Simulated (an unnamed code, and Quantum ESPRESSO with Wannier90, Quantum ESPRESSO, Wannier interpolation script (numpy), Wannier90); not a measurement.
# PdPt: Hall conductivities by two programs

The same cell of PdPt goes through two programs. Which numbers are robust?

Program: unnamed code, and Quantum ESPRESSO with Wannier90. Level of theory: PBE, plane waves, spinors with spin–orbit coupling; Wannier interpolation. Results are calculated unless marked as measured.

Most raw output is cut from this account.

In doubt: a PseudoDojo file used here is known to give poor structures and forces (steps 5, 6, 7, 8, 9), which bears on pressures, cells, forces and phonons.

### Step 1. The structure

The structure is trigonal, space group R-3m (No. 166). Conventional cell: a = 2.767 Å, b = 2.767 Å, c = 13.681 Å, α = 90.00°, β = 90.00°, γ = 120.00°. Nearest to Pd lie 6 Pd at 2.77 Å and 6 Pt at 2.78 Å. Pt has 6 Pt at 2.77 Å and 6 Pd at 2.78 Å nearest. Farther neighbours are not listed.

The cell is taken from the Materials Project. The cell comes from a database of computed structures and need not be a phase that has been made.

### Step 2. The state with spin–orbit coupling, the unnamed code

A spin Hall current needs spin–orbit coupling here, so the states are spinors from the start. The run fixes the density and the energy scale for the windows of the Wannier step. A path through the zone is solved too, as a test for the model.

The input, input.yaml:

```yaml
crystal:
  lattice:
    - [1.3834012978, 0.7987071117, 4.5603668681]
    - [-1.3834012978, 0.7987071117, 4.5603668681]
    - [0.0, -1.5974142233, 4.5603668681]
  atoms:
    - { symbol: Pd, position: [0.0, 0.0, 0.0] }
    - { symbol: Pt, position: [0.5, 0.5, 0.5] }
kpoints:
  mp_grid: { grid: [9, 9, 9] }
  band_path:
    path:
      - [0.0, 0.0, 0.0]
      - [0.5, 0.5, 0.5]
      - [0.8128837586, 0.1871162414, 0.5]
      - [0.5, -0.1871162414, 0.1871162414]
      - [0.5, 0.0, 0.0]
      - [0.0, 0.0, 0.0]
    npoints: 15
scf:
  occupations: { method: fermi_dirac, width: 0.05 }
  n_extra_bands: 18
  max_iter: 120
  lower_state_search: "off"
hamiltonian:
  xc: pbe
  pseudopotentials: { kind: paw_fr, paw: { folder: soft_1 } }
magnetization:
  noncollinear: true
  spin_orbit: true
output:
  write_bands: true
  eigenvalues: true
checkpoint:
  write: ck
```

Started as:

```bash
$ dft run input.yaml --threads 4 --pin off --max-ram 9216MiB --backend cpu --events-out ev --progress --plain --runs-dir out
```

Run time: 7.2 s. Hardware: 4 threads of AMD EPYC 7B13 (Zen 3), shared host; peak memory 0.63 GiB; 27 s of CPU time.

Read from the output:

- Fermi energy: 21.19 eV

The run, held to time reversal, converged; its Fermi energy lies at 21.19 eV on this program's zero.

### Step 3. Wannier functions

Hall sums need up to millions of k-points, far too many to solve directly. Wannier functions carry the Hamiltonian from a coarse mesh to any point. States in the frozen window are kept exactly on the mesh, and the wide outer window gives the s and p orbitals states to project on.

Trial orbitals: Pd 5s, Pd 5p, Pd 4d, Pt 6s, Pt 6p and Pt 5d (36 spinor functions). The windows are counted from the Fermi energy of the run before: outer to 40.7 eV above it, frozen to 3.0 eV.

input.yaml, the sections that differ from step 2:

```yaml
kpoints:
  mp_grid: { grid: [9, 9, 9] }
checkpoint:
  read: ck
output:
  wannier:
    kmesh: [6, 6, 6]
    projections:
      - { species: Pd, l: s, shell: 5 }
      - { species: Pd, l: p, shell: 5 }
      - { species: Pd, l: d, shell: 4 }
      - { species: Pt, l: s, shell: 6 }
      - { species: Pt, l: p, shell: 6 }
      - { species: Pt, l: d, shell: 5 }
    seedname: w
    disentanglement: { window: [12.12, 61.88], frozen_window: [12.12, 24.19] }
# crystal, scf, hamiltonian, magnetization: as in step 2
```

The job ended after 31 s (4 threads; peak memory 1.5 GiB).

The run wrote the overlaps, projections and energies for the next step.

### Step 4. Berry-phase sums

The spin Berry curvature peaks sharply where spin–orbit coupling splits states near the Fermi energy, so the sum is repeated on finer meshes, and a temperature smooths the occupation step.

A script picks the subspace from the projections, lowers the spread by a short descent, and takes spin and orbital operators from the orthonormalised projections. Pairs of states closer than 0.02 eV are damped in the spin and orbital sums (the key broadening serves the optics alone). Meshes are rounded to multiples of the Wannier mesh, and the results are averaged over the point group, which imposes its zeros and equalities. The tops of the windows are set anew from the energies on the Wannier mesh. The key l_leaves_out drops the listed p shells from the orbital operator. 

The input, berry.in:

```
seed = w
model = projections
fermi_energy = 21.18824
temperature = 300
threads = 4
electrons = 20
meshes = 18 18 18  42 42 42  66 66 66
reduce_mesh = true
outer_window = 12.12 61.15
frozen_window = 12.12 24.19
subspace_iterations = 15
spread_steps = 150
start = atomic
l_leaves_out = 2 5  # p shells of the metals
broadening = 0.1
bands_file = bands.tsv
path = 0 0 0  0.5 0.5 0.5  0.81288376 0.18711624 0.5  0.5 -0.18711624 0.18711624  0.5 0 0  0 0 0
check_window = 1.5
```

Started as:

```bash
$ python berry.py berry.in
```

Wall time 64 s (4 threads); peak memory 0.98 GiB.

The model follows the run's bands within 1.5 eV of the Fermi energy to 2.7 meV r.m.s. and 19 meV at worst, inside the 50 and 400 meV that were set as limits.

On the meshes from coarse to fine the spin Hall component z:xy at 300 K reads 2126, 2203 and 2219 (hbar/e) S/cm. The last step changes it by under 1 %, so at the Fermi energy the sum has settled for this model.

T = 300 K, mesh [66, 66, 66]. The spin Hall conductivity by shift of the Fermi energy, zero at the neutral filling; values in (hbar/e) S/cm:

```csv
shift of the Fermi energy (eV),z:xy,x:yz,y:zx
-1.50,-226,-252,-263
-1.40,-376,-224,-257
-1.30,-267,-84.1,-95.2
-1.20,64.7,98,74.3
-1.10,199,153,148
-1.00,279,216,228
-0.90,384,297,334
-0.80,513,390,438
-0.65,718,555,611
-0.55,895,732,751
-0.45,1228,968,935
-0.35,1719,1319,1246
-0.25,2120,1678,1605
-0.15,2318,1954,1845
-0.05,2288,2036,1854
0.00,2219,1933,1758
0.05,2151,1813,1658
0.15,1945,1638,1507
0.25,1693,1406,1298
0.35,1476,1158,1064
0.45,1279,946,847
0.55,1127,805,674
0.65,991,732,568
0.80,799,616,535
0.90,687,548,517
1.00,612,505,489
1.10,552,473,461
1.20,495,442,433
1.30,450,416,408
1.40,413,393,385
1.50,378,370,362
```

### Step 5. SCF on spinors, Quantum ESPRESSO

The second program starts from the same cell.

The input, scf.in:

```
&control
  calculation = 'scf', prefix = 'w', outdir = './tmp', pseudo_dir = './pseudo'
/
&system
  ibrav = 0, nat = 2, ntyp = 2
  ecutwfc = 71
  occupations = 'smearing', smearing = 'fd', degauss = 0.003675
  nbnd = 55
  noncolin = .true., lspinorb = .true.
/
&electrons
  conv_thr = 1e-09, mixing_beta = 0.4, mixing_mode = 'plain', electron_maxstep = 100
/
CELL_PARAMETERS angstrom
 1.38340130 0.79870711 4.56036687
 -1.38340130 0.79870711 4.56036687
 0.00000000 -1.59741422 4.56036687
ATOMIC_SPECIES
 Pd 1.0 Pd.upf
 Pt 1.0 Pt.upf
ATOMIC_POSITIONS crystal
 Pd 0.00000000 0.00000000 0.00000000
 Pt 0.50000000 0.50000000 0.50000000
K_POINTS automatic
 9 9 9 0 0 0
```

Started as:

```bash
$ OMP_NUM_THREADS=1 mpirun -n 4 pw.x -nk 4 -in scf.in > scf.out
```

This step gave:

```yaml
fermi_energy: 21.37 eV
```

The run, held to time reversal, converged; its Fermi energy lies at 21.37 eV on this program's zero.

### Step 6. States on the Wannier mesh

This interface needs every point of a uniform mesh, without symmetry, and many empty states for the outer window.

The input, nscf.in:

```
&control
  calculation = 'nscf', prefix = 'w', outdir = './tmp', pseudo_dir = './pseudo', verbosity = 'low'
/
&system
  ibrav = 0, nat = 2, ntyp = 2
  ecutwfc = 71
  occupations = 'smearing', smearing = 'fd', degauss = 0.003675
  nbnd = 90
  noncolin = .true., lspinorb = .true.
  nosym = .true., noinv = .true.
/
&electrons
  conv_thr = 1e-09, mixing_beta = 0.4, mixing_mode = 'plain', electron_maxstep = 100, diago_full_acc = .true.
/
CELL_PARAMETERS angstrom
 1.38340130 0.79870711 4.56036687
 -1.38340130 0.79870711 4.56036687
 0.00000000 -1.59741422 4.56036687
ATOMIC_SPECIES
 Pd 1.0 Pd.upf
 Pt 1.0 Pt.upf
ATOMIC_POSITIONS crystal
 Pd 0.00000000 0.00000000 0.00000000
 Pt 0.50000000 0.50000000 0.50000000
K_POINTS crystal
216
 0.0000000000 0.0000000000 0.0000000000 0.00462963
 0.0000000000 0.0000000000 0.1666666667 0.00462963
 0.0000000000 0.0000000000 0.3333333333 0.00462963
 ... (the rest of the uniform mesh)
```

Started as:

```bash
$ OMP_NUM_THREADS=1 mpirun -n 4 pw.x -nk 4 -in nscf.in > nscf.out
```

### Step 7. The interface to Wannier90

Overlaps between neighbouring points give spreads and the position operator; the spin matrices serve the spin current.

The input, pw2wan.in:

```
&inputpp
  outdir = './tmp', prefix = 'w', seedname = 'w'
  write_mmn = .true., write_amn = .true., write_spn = .true., spn_formatted = .true.
/
```

Started as:

```bash
$ OMP_NUM_THREADS=1 mpirun -n 4 pw2wannier90.x -in pw2wan.in > pw2wannier90.out
```

### Step 8. Wannier90

Wannier90 first disentangles the subspace, then fixes the gauge.

The input, w.win:

```
num_wann = 36
num_bands = 74
exclude_bands = 1-16
dis_win_max = 64.24
dis_froz_max = 24.37
dis_num_iter = 200
dis_conv_tol = 1e-7
dis_mix_ratio = 0.8
num_iter = 200
conv_tol = 1e-6
conv_window = 4
num_print_cycles = 50
guiding_centres = true
spinors = true
spn_formatted = true
write_u_matrices = true
begin projections
f=0.000000,0.000000,0.000000:s;p;d
f=0.500000,0.500000,0.500000:s;p;d
end projections
begin unit_cell_cart
ang
 1.38340130 0.79870711 4.56036687
 -1.38340130 0.79870711 4.56036687
 0.00000000 -1.59741422 4.56036687
end unit_cell_cart
begin atoms_frac
Pd 0.00000000 0.00000000 0.00000000
Pt 0.50000000 0.50000000 0.50000000
end atoms_frac
mp_grid = 6 6 6
begin kpoints
 0.0000000000 0.0000000000 0.0000000000
 0.0000000000 0.0000000000 0.1666666667
 0.0000000000 0.0000000000 0.3333333333
 ... (the rest of the uniform mesh)
end kpoints
```

Started as:

```bash
$ OMP_NUM_THREADS=1 mpirun -n 4 wannier90.x w > wannier90.out
```

This step gave:

```
gauge-invariant spread : 27.57 Å²
diagonal spread        : 0.02100 Å²
off-diagonal spread    : 8.154 Å²
total spread           : 35.75 Å²
```

Interpolated by postw90 (geninterp) along a path through the zone, the model misses the run's bands near the Fermi energy by 3.6 meV r.m.s. (22 meV at most).

### Step 9. Sums over the zone

The same sums are made on Wannier90's model.

A script takes Wannier90's subspace and gauge as they are, with no iterations of its own, and reads the exact spin matrices. Pairs of states closer than 0.02 eV are damped in the spin and orbital sums (the key broadening serves the optics alone). Meshes are rounded to multiples of the Wannier mesh, and the results are averaged over the point group, which imposes its zeros and equalities. 

The input, berry.in:

```
seed = w
model = wannier90
reduce_mesh = true
fermi_energy = 21.37107
temperature = 300
threads = 4
electrons = 20
meshes = 18 18 18  42 42 42  66 66 66
outer_window = 12.25 64.24
frozen_window = 12.25 24.37
broadening = 0.2
```

Started as:

```bash
$ python berry.py berry.in
```

Run time: 49 s. Hardware: 4 threads; peak memory 0.74 GiB; 2.7 min of CPU time.

The model follows the run's bands within 1.5 eV of the Fermi energy to 3.6 meV r.m.s. and 22 meV at worst, inside the 50 and 400 meV that were set as limits.

On the meshes from coarse to fine the spin Hall component z:xy at 300 K reads 2103, 2203 and 2204 (hbar/e) S/cm. The last step changes it by under 1 %, so at the Fermi energy the sum has settled for this model.

### Step 10. The two chains compared

Potentials: PAW in the unnamed code, norm-conserving in Quantum ESPRESSO. Cutoffs 420 and 966 eV, self-consistent meshes 9×9×9 and 9×9×9, smearing 0.05 and 0.05 eV.

```
                                              quantity   unnamed  Quantum ESPRESSO
                spin Hall conductivity ((hbar/e) S/cm)      2219              2204
miss along the path near the Fermi energy, r.m.s. (eV)  0.002743            0.0036
```

The runs together, line z:xy. The spin Hall conductivity, z:xy by shift of the Fermi energy, zero at the neutral filling; values in (hbar/e) S/cm:

```
shift of the Fermi energy (eV)  unnamed  Quantum ESPRESSO
                         -1.50    -226              -229
                         -1.40    -376              -385
                         -1.30    -267              -272
                         -1.20    64.7              55.4
                         -1.10     199               189
                         -1.00     279               269
                         -0.90     384               375
                         -0.80     513               510
                         -0.65     718               733
                         -0.55     895               912
                         -0.45    1228              1218
                         -0.35    1719              1686
                         -0.25    2120              2074
                         -0.15    2318              2281
                         -0.05    2288              2261
                          0.00    2219              2204
                          0.05    2151              2147
                          0.15    1945              1958
                          0.25    1693              1716
                          0.35    1476              1488
                          0.45    1279              1305
                          0.55    1127              1138
                          0.65     991              1004
                          0.80     799               806
                          0.90     687               691
                          1.00     612               617
                          1.10     552               551
                          1.20     495               494
                          1.30     450               450
                          1.40     413               410
                          1.50     378               375
```

### Step 11. A check by hand

The volume an atom is 15.12 Å³, and its cube root, d = 2.47 Å, serves as a length scale. One conductance quantum over that length gives (e²/h)/d = 3.874×10⁻⁵ S / 2.47×10⁻⁸ cm = 1568 S/cm. The computed 2204 (ħ/e) × S/cm is 1.41 of that. For a sample with a resistivity of 50 μΩ cm (σ = 2×10⁴ S/cm, a value assumed for the example) the spin Hall angle, θ = (2e/ħ) σ_s/σ, would be 2 × 2204/20000 = 22 %; authors who leave out the factor 2 quote half of that.

### Step 12. Outcome

* spin Hall conductivity, the unnamed code: 2219 (hbar/e) S/cm
* spin Hall conductivity, Quantum ESPRESSO: 2204 (hbar/e) S/cm

What this shows: The spin Hall conductivities, 2219 and 2204, differ by 0.68 % of the larger. Along the transition series the intrinsic spin Hall conductivity tends to be negative up to about seven s and d electrons an atom and positive beyond, following the sign of L·S. This crystal has 10, and its sign follows the trend. Over the scan the two curves (z:xy) lie furthest apart at a shift of -0.30 eV (1958 against 1911), which is 2.0 % of the larger curve's peak. Both models are summed by one script on like meshes, so this tests the states and the Wannier functions, not the sum. The spin operators differ too: projected for the unnamed code, exact for Quantum ESPRESSO. postw90, at 0 K, on coarse meshes and at the typed Fermi energy, gives a spin Hall component z:xy of 2526 on 18×18×18; sums at 0 K on such meshes scatter, so these are rough checks. Only the intrinsic part is computed; wherever there are carriers, scattering adds side-jump and skew parts of either sign. The cell comes from a database of computed structures and need not be a phase that has been made.

[Logs and program files are shortened in this print: banners, set-up blocks, solver, clock and traceback lines can be left out without a mark of their own.]

[Logs are printed without paths, hosts, clocks, repeated set-up lines and the standing remarks that a program may print on its own settings, such as how far it seeks lower states.]

[Hosts, paths, dates, database ids (printed as entryN), source tags and the programs' standing remarks are cut or masked in the printed files.]

[Where a cell is said to come from a database of computed structures, the database is the Materials Project.]

[Lattice constants of own cells that a recipe calls measured were typed without a cited source.]

[This study's Quantum ESPRESSO runs used version 7.5.]
